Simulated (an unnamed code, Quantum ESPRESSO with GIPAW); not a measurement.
# Solid-state NMR of MgS by GIPAW

Wanted: NMR shieldings for each site of MgS.

Main program and level: Quantum ESPRESSO with GIPAW 8.0dev (patched build); DFT, PBEsol, plane-wave PAW (pslibrary 1.0.0 recipes), scalar-relativistic, GIPAW; a patched development version of the program.

## (1) Starting point

It takes space group F-43m (No. 216, cubic). The conventional cell has a = 5.666 Å, b = 5.666 Å, c = 5.666 Å, α = 90.00°, β = 90.00°, γ = 90.00°. Nearest to S lie 4 Mg at 2.45 Å. Nearest to Mg lie 4 S at 2.45 Å. Farther neighbours and most contacts between anions are not listed.

The cell is a computed entry of the Materials Project; it need not be the form that is stable at ambient conditions.

A relaxation of the atoms beforehand (Quantum ESPRESSO with GIPAW) moved none by more than 0.003 Å.

## (2) Ground state

First the ground state. The response equations take the occupied wavefunctions as exact, so conv_thr is set much tighter than for an energy. No empty states are asked for: the response is solved without them. The mesh has a spacing of 0.28 Å⁻¹ at most. The PAW files were made with ld1.x from the pslibrary 1.0.0 recipes, with GIPAW reconstruction switched on.

File scf.in:

```
&control
  calculation = 'scf'
  prefix = 'x'
  outdir = './tmp/'
  pseudo_dir = './'
/
&system
  ibrav = 0
  nat = 2
  ntyp = 2
  ecutwfc = 65
  ecutrho = 390
  nbnd = 8
/
&electrons
  conv_thr = 1.0d-10
  mixing_beta = 0.7
  electron_maxstep = 100
/
ATOMIC_SPECIES
  S 32.060 S.pbesol-n-kjpaw_psl.1.0.0-gipaw.UPF
  Mg 24.305 Mg.pbesol-spnl-kjpaw_psl.1.0.0-gipaw.UPF
CELL_PARAMETERS angstrom
  0.00000000 2.83312005 2.83312005
  2.83312005 0.00000000 2.83312005
  2.83312005 2.83312005 0.00000000
ATOMIC_POSITIONS crystal
  S 0.25000000 0.25000000 0.25000000
  Mg 0.00000000 0.00000000 0.00000000
K_POINTS automatic
  7 7 7 0 0 0
```

Started as:

```bash
mpirun -np 4 pw.x -nk 4 -in scf.in > scf.out
```

Output:

```text
using ibrav=0 with symmetry is DISCOURAGED, use correct ibrav instead

     bravais-lattice index     =            0
     lattice parameter (alat)  =       7.5714  a.u.
     unit-cell volume          =     306.9174 (a.u.)^3
     number of atoms/cell      =            2
     number of atomic types    =            2
     number of electrons       =        16.00
     number of Kohn-Sham states=            8
     kinetic-energy cutoff     =      65.0000  Ry
     charge density cutoff     =     390.0000  Ry
     scf convergence threshold =      1.0E-10
     mixing beta               =       0.7000
     number of iterations used =            8  plain     mixing
     Exchange-correlation= SLA-PW-PSX-PSC
                           (   1   4  10   8   0   0   0)
[...]
S                 6.00    32.06000     S ( 1.00)
     Mg               10.00    24.30500     Mg( 1.00)

     24 Sym. Ops. (no inversion) found
[...]
number of k points=    20
[...]
Dense  grid:    39957 G-vectors     FFT dimensions: (  48,  48,  48)

     Smooth grid:    21883 G-vectors     FFT dimensions: (  40,  40,  40)

     Check: negative core charge=   -0.000013

     Initial potential from superposition of free atoms

     starting charge      15.9991, renormalised to      16.0000
     Starting wfcs are    9 randomized atomic wfcs

     Self-consistent Calculation

     iteration #  1     ecut=    65.00 Ry     beta= 0.70
     Davidson diagonalization with overlap
     ethr =  1.00E-02,  avg # of iterations =  2.0

     Threshold (ethr) on eigenvalues was too large:
     Diagonalizing with lowered threshold

     Davidson diagonalization with overlap
     ethr =  8.60E-04,  avg # of iterations =  1.9

     total energy              =    -205.66761347 Ry
     estimated scf accuracy    <       0.13100423 Ry

     iteration #  2     ecut=    65.00 Ry     beta= 0.70
     Davidson diagonalization with overlap
     ethr =  8.19E-04,  avg # of iterations =  3.9

     total energy              =    -205.70967930 Ry
     estimated scf accuracy    <       0.04338566 Ry

     iteration #  3     ecut=    65.00 Ry     beta= 0.70
[...]
total energy              =    -205.71773424 Ry
     estimated scf accuracy    <       0.00062476 Ry

[...]
total energy              =    -205.71814100 Ry
[...]
iteration #  9     ecut=    65.00 Ry     beta= 0.70
     Davidson diagonalization with overlap
     ethr =  2.00E-10,  avg # of iterations =  3.4

     total energy              =    -205.71814102 Ry
     estimated scf accuracy    <          1.5E-10 Ry

     iteration # 10     ecut=    65.00 Ry     beta= 0.70
     Davidson diagonalization with overlap
     ethr =  9.58E-13,  avg # of iterations =  4.9

     End of self-consistent calculation
     [one-electron energies left out]

!    total energy              =    -205.71814102 Ry
     total all-electron energy =     -1197.141405 Ry
     estimated scf accuracy    <          1.3E-11 Ry

     The total energy is the sum of the following terms:
     one-electron contribution =    -115.69385804 Ry
     hartree contribution      =      58.83440669 Ry
     xc contribution           =     -22.40168736 Ry
     ewald contribution        =     -67.22054792 Ry
     one-center paw contrib.   =     -59.23645439 Ry

     convergence has been achieved in  10 iterations
[...]
JOB DONE.
```

It took 7 s on 4 MPI ranks of Intel Xeon Platinum 8488C (Sapphire Rapids), shared host; peak memory 0.42 GiB.

It converged in 10 cycles to an estimated accuracy of 1e-11 Ry, on 20 irreducible k-points.

## (3) Shieldings

The job finds the current that a weak uniform field induces (applied as a long wave, q_gipaw) and the field that this current makes at each nucleus. On atoms with p or d valence electrons much of the paramagnetic part arises close to the nucleus, where the PAW partial waves rebuild the true states. pawproj makes the reconstruction use the PAW data sets' own projectors.

File nmr.in:

```
&inputgipaw
  job = 'nmr'
  prefix = 'x'
  tmp_dir = './tmp/'
  restart_mode = 'from_scratch'
  verbosity = 'low'
  q_gipaw = 0.01
  spline_ps = .true.
  conv_threshold = 1.0d-11
  use_nmr_macroscopic_shape = .false.
  pawproj(1) = .true.
  pawproj(2) = .true.
/
```

Started as:

```bash
mpirun -np 4 gipaw.x -in nmr.in > nmr.out
```

Output:

```text
[banner, memory and clock lines left out]
[a note of our patched build left out]

     Parallelizing q-star over 1 images

     IMPORTANT: XC functional enforced from input :
     Exchange-correlation= PBESOL
                           (   1   4  10   8   0   0   0)
     Any further DFT definition will be discarded
     Please, verify this is what you really want

     Check: negative core charge=   -0.000013
[...]
alpha_pv=    146.8637 eV

     spline_ps is .false., expect some extrapolation errors

     q-space interpolation up to    78.00 Rydberg

     GIPAW job: nmr
     NMR macroscopic correction: no
[...]
Computing the magnetic susceptibility     isolve=0    ethr=  0.1000E-10
     Starting from scratch
     k-point #    1 of    20      pool #  1    cpu time:       1.3
[...]
End of magnetic susceptibility calculation

     f-sum rule (1st term):
           -12.8414         -0.0000         -0.0000
             0.0000        -12.8414         -0.0000
            -0.0000          0.0000        -12.8414

     f-sum rule (2nd term):
            -0.2623         -0.0000          0.0000
            -0.0000         -0.2623         -0.0000
             0.0000         -0.0000         -0.2623

     f-sum rule (should be   -13.0984):
           -13.1037         -0.0000         -0.0000
            -0.0000        -13.1037         -0.0000
            -0.0000         -0.0000        -13.1037

[... susceptibilities left out ...]
     Contributions to the NMR chemical shifts: -------------------------------

     Macroscopic shape contribution in ppm:                    0.00
             0.0000          0.0000          0.0000
             0.0000          0.0000          0.0000
             0.0000          0.0000          0.0000

     Core contribution in ppm:

     Atom  1  S   pos: (  0.353553  0.353553  0.353553)  core sigma:         978.84
     Atom  2  Mg  pos: (  0.000000  0.000000  0.000000)  core sigma:         412.20

     Bare contribution in ppm:

     Atom  1  S   pos: (  0.353553  0.353553  0.353553)  bare sigma:          43.40
[...]
Atom  2  Mg  pos: (  0.000000  0.000000  0.000000)  bare sigma:          92.23
[...]
Diamagnetic contribution in ppm:

     Atom  1  S   pos: (  0.353553  0.353553  0.353553)  dia sigma:          -5.18
[...]
Atom  2  Mg  pos: (  0.000000  0.000000  0.000000)  dia sigma:         167.26
[...]
Paramagnetic contribution in ppm:

     Atom  1  S   pos: (  0.353553  0.353553  0.353553)  para sigma:        -478.92
[...]
Atom  2  Mg  pos: (  0.000000  0.000000  0.000000)  para sigma:         172.28
[...]
Paramagnetic US occ-occ contribution in ppm:

     Atom  1  S   pos: (  0.353553  0.353553  0.353553)  para_oo sigma:          -3.54
[...]
Atom  2  Mg  pos: (  0.000000  0.000000  0.000000)  para_oo sigma:          -0.95
[...]
Paramagnetic US L_R Q_R contribution in ppm:

     Atom  1  S   pos: (  0.353553  0.353553  0.353553)  para_lq sigma:         116.04
[...]
Atom  2  Mg  pos: (  0.000000  0.000000  0.000000)  para_lq sigma:        -361.00
[...]
Total NMR chemical shifts in ppm: ---------------------------------------
     (adopting the Simpson convention for anisotropy and asymmetry)-----------

     Atom  1  S   pos: (  0.353553  0.353553  0.353553)  Total sigma:         650.63
           650.6333         -0.0000         -0.0000
            -0.0000        650.6333         -0.0000
            -0.0000         -0.0000        650.6333

     S       1    anisotropy:      0.00    eta:    0.0000
[...]
Atom  2  Mg  pos: (  0.000000  0.000000  0.000000)  Total sigma:         482.02
           482.0224         -0.0000          0.0000
            -0.0000        482.0224          0.0000
             0.0000          0.0000        482.0224

     Mg      2    anisotropy:      0.00    eta:    0.0000
[...]
```

The job ended after 45 s (4 MPI ranks; peak memory 0.32 GiB).

The f-sum rule is met to 0.0053 of 13.1 (0.04 %). Converged shieldings require that this miss be small, but a small miss does not prove them.

From the symmetric part of each tensor, with principal values σ11 ≤ σ22 ≤ σ33: σ_iso is their mean, the span is σ33 − σ11 and the skew 3(σ_iso − σ22)/span. (gipaw.x prints an anisotropy in another convention.)

```
site  atom no.  atoms in cell  σ_iso (ppm)  span (ppm)  skew
   S         1              1        650.6         0.0     -
  Mg         2              1        482.0         0.0     -
```

The macroscopic shape term is switched off. For a spherical sample the valence susceptibility of this run would add about 11 ppm to every site, a rough estimate, since the susceptibility converges slowly and lacks part of the PAW terms. Differences within the crystal don't depend on it, but shieldings of different compounds can't be compared to better than a few ppm without it.

S and Mg sit on cubic site symmetry, where the tensor must be isotropic.

How the isotropic values are made up (ppm). The core part is that of the free atom's core; bare is the current of the smooth valence states; the last two are what the PAW spheres add to the diamagnetic and the paramagnetic current:

```csv
site,core,bare,"reconstruction, dia","reconstruction, para"
S,978.8,43.4,-5.2,-366.4
Mg,412.2,92.2,167.3,-189.7
```

The quadrupolar nuclei (25Mg and 33S) sit on sites where the field gradient vanishes by symmetry, so they have no quadrupolar coupling.

## (4) From shieldings to shifts

Covalently bonded atoms count as neighbours within 1.18 times the sum of their radii. Otherwise a cation's neighbours lie within 1.2 times its shortest bond (1.3 for large cations, each anion's radius taken off where they differ), and an anion's are the cations that count it.

```
site  atom no.  atoms in cell  surroundings  bonds (Å)  σ_iso (ppm)
   S         1              1  bound to Mg4      2.454        650.6
  Mg         2              1          MgS4      2.454        482.0
```

## (5) Other settings and structures

Each row names what was changed: another mesh tests the sampling of the zone; GIPAW's default projectors test the reconstruction; non-relativistic files show the scalar-relativistic share; another functional shows how far the paramagnetic term hangs on the exchange-correlation form.

Changes of σ_iso (ppm) against the run above (PBEsol, cutoffs 65 and 390 Ry, mesh 7×7×7, 3.4 min). Times are CPU times of pw.x and gipaw.x together, on 4 MPI ranks of Intel Xeon Platinum 8488C (Sapphire Rapids), shared host; on a shared host they are rough.

```csv
run,CPU time,f-sum miss,S,Mg
mesh 9×9×9,6 min,3.0e-4,+5.1,+0.4
GIPAW's own projectors,3.3 min,0.0053,-0.1,+4.2
non-relativistic files,3.5 min,0.0050,+3.1,+0.0
Wu-Cohen,3.5 min,0.0054,-1.8,+1.9
LDA,3.3 min,0.0061,-27.7,-12.3
```

The largest move is -27.7 ppm, on S, from LDA.

## (6) What came out

* 25Mg shielding without shape term: 482.0 ppm
* 33S shielding without shape term: 650.6 ppm

**Reading.** 25Mg has one site (MgS4), with isotropic shielding 482.0 ppm (shape term left out). A shift needs a reference, δ = σ_ref − σ, fixed on measured compounds; for 25Mg of this kind at this level too few were at hand, or they scattered too widely about a line, so none is given. Going to mesh 9×9×9 changes no isotropic shielding by more than 5.1 ppm, a first measure of the error left in that respect. A higher cutoff was not carried through on these files. The largest change with the functional is 27.7 ppm in absolute shielding; part of that drops out once each functional has its own reference line. This build of gipaw.x prints that it is not audited and that its numbers are no references by themselves. It also reports spline_ps as false although the input sets it; why was not traced.

[Banner, clock, file and message-heading lines were taken out of the pw.x and gipaw.x logs.]

[Logs are printed without paths, hosts, clocks, repeated set-up lines and the standing remarks that a program may print on its own settings, such as how far it seeks lower states.]

[Hosts, paths, dates, database ids (printed as entryN), source tags and the programs' standing remarks are cut or masked in the printed files.]

[Where no reference line passes its bar on scatter, no shift is given, so a measured shift of this compound may stand uncompared.]
